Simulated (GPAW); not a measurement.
**Hf: optical spectrum from first principles**

Aim: the dielectric function of Hf, and the optical constants that follow from it.

Calculated with GPAW 26.7.0; DFT, PBE, plane-wave PAW (GPAW data sets), scalar-relativistic, RPA, optical limit.

### 1. Starting point

It takes space group P6_3/mmc (No. 194, hexagonal). Conventional cell: a = 3.197 Å, b = 3.197 Å, c = 5.058 Å, α = 90.00°, β = 90.00°, γ = 120.00°. Nearest to Hf lie 12 Hf at 3.13 to 3.20 Å.

### 2. Ground state

First the ground state: is it a metal or has it a gap?

This step: DFT, PBE, plane-wave PAW (GPAW data sets), scalar-relativistic, ground state (GPAW 26.7.0).

Input file gs.py:

```python
from ase import Atoms
from ase.dft.bandgap import bandgap
from gpaw import GPAW, PW, FermiDirac

atoms = Atoms(['Hf', 'Hf'],
              cell=[[3.196700000000, 0.000000000000, 0.000000000000],
                    [-1.598350000000, 2.768423408300, 0.000000000000],
                    [0.000000000000, 0.000000000000, 5.057800000000]],
              scaled_positions=[[0.666666666700, 0.333333333300, 0.750000000000],
                                [0.333333333300, 0.666666666700, 0.250000000000]],
              pbc=[True, True, True])
atoms.calc = GPAW(mode=PW(500), xc='PBE', kpts={'size': (9, 9, 5), 'gamma': True},
                  occupations=FermiDirac(0.05), maxiter=150, txt='gs.txt')
print('energy (eV)', atoms.get_potential_energy())
print('Fermi level (eV)', atoms.calc.get_fermi_level())
print('valence electrons', atoms.calc.get_number_of_electrons())
print('gap (eV)', bandgap(atoms.calc, output=None)[0])
print('direct gap (eV)', bandgap(atoms.calc, direct=True, output=None)[0])
atoms.calc.write('gs.gpw')
```

Launch:

```bash
OMP_NUM_THREADS=1 python gs.py
```

Numbers of over 12 decimals in the logs are rounded to 6 here.

Log:

```text
__  _  _
 | _ |_)|_||  |
 |__||  | ||/\| - 26.7.0

Versions:
  Python: 3.12.14
  ASE:    3.29.0
  Numpy:  2.5.5
  Scipy:  1.18.1
  Libxc:  7.0.0

Input parameters:
  mode=PW(ecut=500.0),
  kpts=MonkhorstPack(size=(9, 9, 5), gamma=True),
  maxiter=150,
  occupations=Occupations(name='fermi-dirac', width=0.05, fixmagmom=False),
  xc=XC(name='PBE')

Diagonalizing LCAO Hamiltonian
Converting LCAO to pw mode

           Hf

        Hf

Atoms  # Å, Bohr magnetons
|   | symbol |         x |        y |        z |    initial magnetic moments |
| 0 |     Hf |  1.598350 | 0.922808 | 3.793350 | ( 0.0000,  0.0000,  0.0000) |
| 1 |     Hf | -0.000000 | 1.845616 | 1.264450 | ( 0.0000,  0.0000,  0.0000) |

Unit cell  # Å
| periodic |         x |        y |        z |  lengths |     angles |
|      yes |  3.196700 | 0.000000 | 0.000000 | 3.196700 |  90.000000 |
|      yes | -1.598350 | 2.768423 | 0.000000 | 3.196700 |  90.000000 |
|      yes |  0.000000 | 0.000000 | 5.057800 | 5.057800 | 120.000000 |

Number of symmetries: 12
Symmetry operations  # r_c * U_cc + t_c -> r_c
|    | kind |            matrix            |
|  0 |  σ   |  1, 1, 0,  0,-1, 0,  0, 0, 1 |
|  1 |  S6  |  1, 1, 0, -1, 0, 0,  0, 0,-1 |
|  2 |  E   |  1, 0, 0,  0, 1, 0,  0, 0, 1 |
|  3 |  C2  |  1, 0, 0, -1,-1, 0,  0, 0,-1 |
|  4 |  C2  |  0, 1, 0,  1, 0, 0,  0, 0,-1 |
|  5 |  C3  |  0, 1, 0, -1,-1, 0,  0, 0, 1 |
|  6 |  S6  |  0,-1, 0,  1, 1, 0,  0, 0,-1 |
|  7 |  σ   |  0,-1, 0, -1, 0, 0,  0, 0, 1 |
|  8 |  σ   | -1, 0, 0,  1, 1, 0,  0, 0, 1 |
|  9 |  i   | -1, 0, 0,  0,-1, 0,  0, 0,-1 |
| 10 |  C3  | -1,-1, 0,  1, 0, 0,  0, 0, 1 |
| 11 |  C2  | -1,-1, 0,  0, 1, 0,  0, 0,-1 |

BZ-sampling:
  Number of BZ points: 405
  Number of IBZ points: 50

  Monkhorst-Pack size: [9, 9, 5]
  Monkhorst-Pack shift: [0, 0, 0]

K-points  # in reciprocal-cell coordinates
|     |                                coordinates |     weight |
|   0 | (  0.00000000,   0.00000000,   0.00000000) | 0.00246914 |
|   1 | (  0.00000000,   0.00000000,   0.20000000) | 0.00493827 |
|   2 | (  0.00000000,   0.00000000,   0.40000000) | 0.00493827 |
|   3 | (  0.11111111,   0.00000000,  -0.40000000) | 0.01481481 |
|   4 | (  0.11111111,   0.00000000,  -0.20000000) | 0.01481481 |
|   5 | (  0.11111111,   0.00000000,   0.00000000) | 0.01481481 |
|   6 | (  0.11111111,   0.00000000,   0.20000000) | 0.01481481 |
|   7 | (  0.11111111,   0.00000000,   0.40000000) | 0.01481481 |
|   8 | (  0.22222222,  -0.11111111,   0.00000000) | 0.01481481 |
|   9 | (  0.22222222,  -0.11111111,   0.20000000) | 0.02962963 |
| ... |                                            |            |
|  49 | (  0.44444444,   0.44444444,   0.40000000) | 0.02962963 |

Plane wave coefficients: 1158
Cutoff: 500.0 eV

Spin-components: 1 (collinear spins)
Bands:           19
Projectors:      12
Spin-degeneracy: 2
Datatype:        complex128

Parallelization:
  kpt:    1
  domain: 1
  band:   1

Density:
  Valence electrons: 24.0
  Components: 1
  Grid points: [18 18 27]
  Charge: 0.0  # |e|

Potential:
  Grid points: [18 18 27]

species:
  Hf:
    name:    Hafnium
    id:
    Z:       72.0
    valence: 12
    core:    60
    charge:  0.0  # [|e|]
    compensation charges:
      type: gauss
      rc: 0.41  # [Å]
      lmax: 2
    cutoffs:
      filter: 2.36  # [Å]
      core: 4.02  # [Å]
    projectors
    | kind |    occ | energy [eV] | rcut [Å] |
    |   5s |  2.000 |     -66.831 |    1.397 |
    |   6s |  2.000 |      -5.097 |    1.397 |
    |   5p |  6.000 |     -35.599 |    1.307 |
    |   6p |  0.000 |      -1.401 |    1.307 |
    |   5d |  2.000 |      -2.699 |    1.334 |
    |    d |        |      24.513 |    1.334 |

    Using partial waves for Hf as LCAO basis

Reference energy: -819772.230551  # eV

eigensolver:
  PPCG
  Converge bands: occupied
  niter=2

density mixing:
  MSR1-Mixer
  Pratt-step length: 0.05
  Maximum mixing coefficient: 0.75
  Old densities: 10
  SVD Regularization: 0.005
  Good broyden scale: 1.0
  Trust region scale: 1.0
  Backstep threshold: 4.0
  History deletion threshold: 6.0
  Fourier metric: weight=20.0, sigma=0.015

occupation numbers:
  Fermi-Dirac:
    width: 0.0500  # eV

poisson solver:
  ecut: 4000.0  # eV

xc functional:
  name: PBE with 2 nearest neighbor stencil

convergence criteria:
- Maximum [total energy] change in last 3 cyles: 0.0005 eV / valence electron
- Maximum integral of absolute [dens]ity change: 0.0001 electrons / valence electron
- Maximum integral of absolute [eigenst]ate change: 4e-08 eV^2 / valence electron
maximum number of iterations: 150

SCF iterations
|iter     |      energy | eigst |  dens |
|iter:   1||  -15.248767 | -0.10 |       |
|iter:   2||  -15.215131 | -2.55 | -1.27 |
|iter:   3||  -15.024890 | -1.36 | -1.30 |
|iter:   4||  -15.033506 | -2.81 | -1.94 |
|iter:   5||  -15.035721c| -3.99 | -2.35 |
|iter:   6||  -15.035736c| -5.54 | -3.44 |
|iter:   7||  -15.035738c| -6.60 | -4.00 |
|iter:   8||  -15.035738c| -7.40c| -4.44c|

Converged in 8 steps
SCF loop duration: 18.794 s (2.349 s/step)
Energy contributions relative to reference atoms: (reference = -819772.230551)

Energy contributions:
  Kinetic:          14.429521
  Coulomb:         -13.865625
  Zero:             -0.980641
  External:          0.000000
  Xc:              -14.613835
  Entropy:          -0.010317
  Spinorbit:         0.000000
  ----------------------------
  Free energy:     -15.040896
  Extrapolated:    -15.035738

dipole moment: (-0.000013, -0.000023, -0.000042)  # |e|*Ang

Fermi level: 9.982
Eigenvalues  # (at kpt = [0.000, 0.000, 0.000])
| band index |      eig [eV] | occ [0-2] |
|          0 |       -51.810 |     2.000 |
|        ... |               |           |
|          2 |       -21.141 |     2.000 |
|          3 |       -20.394 |     2.000 |
|          4 |       -20.394 |     2.000 |
|          5 |       -20.281 |     2.000 |
|          6 |       -20.267 |     2.000 |
|          7 |       -20.267 |     2.000 |
|          8 |         2.620 |     2.000 |
|          9 |         6.283 |     2.000 |
|         10 |        10.572 |     0.000 |
|         11 |        11.153 |     0.000 |
|         12 |        11.153 |     0.000 |
|         13 |        11.425 |     0.000 |
|         14 |        11.972 |     0.000 |
|         15 |        11.972 |     0.000 |
|         16 |        12.602 |     0.000 |
|         17 |        12.602 |     0.000 |
|         18 |        15.289 |     0.000 |

No gap
No difference between direct/indirect transitions

--- standard output ---
energy (eV) -15.035738
Fermi level (eV) 9.982315
valence electrons 24.0
gap (eV) 0.0
direct gap (eV) 0.0
```

The job ended after 21 s (1 thread of Arm Neoverse V1, shared host; peak memory 0.15 GiB).

Read-outs, printed or worked out from the files:

* energy: -15.04 eV
* Fermi energy: 9.982 eV
* electrons: 24

There are states at the Fermi level within the smearing, so the occupations stay smeared and the carriers get a Drude term.

### 3. Bands for the response

At the fixed density, many empty bands are solved on the mesh of the response, since the spectrum sums over them.

This step: DFT, PBE, plane-wave PAW (GPAW data sets), scalar-relativistic, bands at fixed density (GPAW 26.7.0).

Input file nscf.py:

```python
from ase.dft.bandgap import bandgap
from gpaw import GPAW, FermiDirac

calc = GPAW('gs.gpw').fixed_density(kpts={'size': (18, 18, 9), 'gamma': True}, nbands=41, convergence={'bands': 35},
                                    occupations=FermiDirac(0.05), txt='nscf.txt')
print('gap (eV)', bandgap(calc, output=None)[0])
print('direct gap (eV)', bandgap(calc, direct=True, output=None)[0])
print('top band over the Fermi level (eV)', min(calc.get_eigenvalues(kpt=k)[34] for k in range(len(calc.get_ibz_k_points()))) - calc.get_fermi_level())
calc.write('full.gpw', mode='all')
```

Launch:

```bash
OMP_NUM_THREADS=1 python nscf.py
```

Log:

```text
Diagonalizing LCAO Hamiltonian
Converting LCAO to pw mode
convergence criteria:
- Maximum integral of absolute [eigenst]ate change: 4e-08 eV^2 / valence electron
maximum number of iterations: 150

SCF iterations
|iter     |      energy | eigst |  dens |
|iter:   1||             | +3.16 |       |
|iter:   2||             | +1.60 |       |
|iter:   3||             | +0.67 |       |
|iter:   4||             | -0.28 |       |
|iter:   5||             | -1.08 |       |
|iter:   6||             | -1.93 |       |
|iter:   7||             | -2.65 |       |
|iter:   8||             | -3.43 |       |
|iter:   9||             | -4.17 |       |
|iter:  10||             | -5.03 |       |
|iter:  11||             | -5.86 |       |
|iter:  12||             | -6.71 |       |
|iter:  13||             | -7.41c|       |
SCF steps: 13
  __  _  _
 | _ |_)|_||  |
 |__||  | ||/\| - 26.7.0

Versions:
  Python: 3.12.14
  ASE:    3.29.0
  Numpy:  2.5.5
  Scipy:  1.18.1
  Libxc:  7.0.0

Input parameters:
  mode=PW(ecut=500.0),
  convergence={'bands': 35},
  gpts=array([18, 18, 27]),
  kpts=MonkhorstPack(size=(18, 18, 9), gamma=True),
  maxiter=150,
  nbands=41,
  occupations=Occupations(name='fermi-dirac', width=0.05, fixmagmom=False),
  parallel={},
  xc=XC(name='PBE')

--- standard output ---
gap (eV) 0.0
direct gap (eV) 0.0
top band over the Fermi level (eV) 25.147001
```

Wall time 5.6 min (1 thread); peak memory 0.43 GiB.

### 4. Dielectric function, RPA

Local fields let the induced charge screen the field inside the cell, which as a rule lowers ε, most along directions where the density is uneven.

This step: DFT, PBE, plane-wave PAW (GPAW data sets), scalar-relativistic, RPA, optical limit (GPAW 26.7.0).

Input file df.py:

```python
from gpaw.response.df import DielectricFunction

df = DielectricFunction('full.gpw', frequencies={'type': 'nonlinear', 'domega0': 0.03, 'omega2': 8},
                        ecut=50,
                        eta=0.15,
                        nbands=35,
                        rate=0.05,
                        txt='df.txt')
for direction in ['x', 'z']:
    df.get_dielectric_function(xc='RPA', direction=direction, filename=f'df_{direction}.csv')
```

Launch:

```bash
OMP_NUM_THREADS=1 python df.py
```

Log:

```text
Using integrator: PointIntegrator
NonLinearFrequencyDescriptor(from 0.000 to 90.926 eV, 532 points)
Nonperiodic BCs:  [False False False]
Using integrator: PointIntegrator
NonLinearFrequencyDescriptor(from 0.000 to 90.926 eV, 532 points)
Nonperiodic BCs:  [False False False]
Using integrator: PointIntegrator

Calculating chi0 body with:
    Ground state adapter containing:
    Number of spins: 1
    Number of kpoints: 2916
    Number of irreducible kpoints: 293
    Number of completely occupied states: 10
    Number of partially occupied states: 14

    Linear response parametrization:
    q_c: [0.0, 0.0, 0.0]
    Number of frequency points: 532
    Planewave cutoff: 50.0
    Number of bands: 35
    Number of planewaves: 35
    Broadening (eta): 0.15

Integrating chi0 body.

Symmetries of q_c:
    Direct symmetries (Uq -> q): 12
    Indirect symmetries (TUq -> q): 0
In total 12 allowed symmetries.

293 groups of equivalent kpoints. 89.951989% reduction.

Integral kind: spectral function

Calculating chi0 optical extensions with:
    Ground state adapter containing:
    Number of spins: 1
    Number of kpoints: 2916
    Number of irreducible kpoints: 293
    Number of completely occupied states: 10
    Number of partially occupied states: 14

    Linear response parametrization:
    Number of frequency points: 532
    Planewave cutoff: 50.0
    Number of bands: 35
    Number of planewaves: 35
    Broadening (eta): 0.15
Integrating chi0 head and wings.

Symmetries of q_c:
    Direct symmetries (Uq -> q): 12
    Indirect symmetries (TUq -> q): 0
In total 12 allowed symmetries.

293 groups of equivalent kpoints. 89.951989% reduction.

Integral kind: spectral function wings

Calculating drude chi0 with:
    Number of frequency points:532
    Plasma frequency decay rate: 0.05 eV

    Ground state adapter containing:
    Number of spins: 1
    Number of kpoints: 2916
    Number of irreducible kpoints: 293
    Number of completely occupied states: 10
    Number of partially occupied states: 14

Symmetries of q_c:
    Direct symmetries (Uq -> q): 12
    Indirect symmetries (TUq -> q): 0
In total 12 allowed symmetries.

293 groups of equivalent kpoints. 89.951989% reduction.

Integral kind: intraband
Plasma frequency:
[[3.5 -0.j 0.  +0.j 0.  +0.j]
 [0.  +0.j 3.5 -0.j 0.  +0.j]
 [0.  +0.j 0.  +0.j 3.84-0.j]]
```

Run time: 58 s. Hardware: 1 thread; peak memory 0.24 GiB.

Some rows of df_x.csv (energy; Re and Im without local fields; Re and Im with them):

```text
0.000000, 4952.768534, -0.000000, 4952.088723, -0.000000
0.460735, -24.048981, 23.918684, -24.865921, 23.789843
0.943989, 11.171938, 26.764877, 10.690384, 26.194741
1.451455, 6.664054, 24.597762, 6.496635, 23.840453
1.984998, 6.349482, 20.920868, 6.230148, 20.142219
2.546682, -0.068955, 18.471873, 0.762751, 18.069195
3.138794, -3.631239, 13.224765, -3.623246, 13.923286
3.763875, -2.066626, 9.952506, -2.203150, 9.788564
4.424758, -1.155653, 7.403611, -1.071852, 7.340544
5.124608, -0.977319, 6.031416, -0.852595, 6.020876
5.866977, -1.431927, 6.010343, -1.378195, 6.031354
6.655862, -1.346533, 4.631621, -1.302542, 4.667278
7.495775, -0.921711, 3.332829, -0.934812, 3.415436
8.391833, -0.649485, 3.298094, -0.679213, 3.385746
9.349861, 0.279558, 4.574794, 0.147153, 4.573690
10.376517, -2.835207, 2.496790, -2.871903, 2.642490
11.479449, -1.558886, 1.105490, -1.685433, 1.207616
12.667487, -0.768255, 0.783208, -0.920029, 0.847812
13.950874, -0.471851, 0.584703, -0.615613, 0.614920
```

The Im ε has structure finer than the step of the table below, so its rows give means over 0.5 eV, whole bins alone (the curve runs from 0.305 to 14.0 eV). Peaks (eV: height): E ∥ x 0.88: 26.8; E ∥ z 0.81: 49.7, 1.73: 34.2.

Sum at mesh points, not converged in k. The Im ε by photon energy; means over each step:

| photon energy (eV) | E ∥ x | E ∥ z |
| --- | --- | --- |
| 1.0 | 25.7 | 41.6 |
| 1.5 | 22.8 | 30.5 |
| 2.0 | 20.0 | 28.7 |
| 2.5 | 18.5 | 15.5 |
| 3.0 | 15.3 | 13.6 |
| 3.5 | 10.8 | 11.6 |
| 4.0 | 8.60 | 9.57 |
| 4.5 | 7.44 | 6.61 |
| 5.0 | 6.40 | 6.09 |
| 5.5 | 6.33 | 6.02 |
| 6.0 | 5.74 | 5.60 |
| 6.5 | 4.75 | 4.49 |
| 7.0 | 4.21 | 4.01 |
| 7.5 | 3.42 | 2.93 |
| 8.0 | 3.50 | 2.17 |
| 8.5 | 3.26 | 2.03 |
| 9.0 | 3.50 | 2.61 |
| 9.5 | 4.78 | 5.07 |
| 10.0 | 4.31 | 4.39 |
| 10.5 | 2.47 | 2.57 |
| 11.0 | 1.72 | 2.11 |
| 11.5 | 1.20 | 1.30 |
| 12.0 | 1.03 | 1.13 |
| 12.5 | 0.906 | 0.796 |
| 13.0 | 0.869 | 0.641 |
| 13.5 | 0.821 | 0.608 |

[end of part 1 of 2]

[Machine, clock and banner lines and Python warnings are left out of the logs.]

[Logs are printed without paths, hosts, clocks, repeated set-up lines and the standing remarks that a program may print on its own settings, such as how far it seeks lower states.]

[Hosts, paths, dates, database ids (printed as entryN), source tags and the programs' standing remarks are cut or masked in the printed files.]
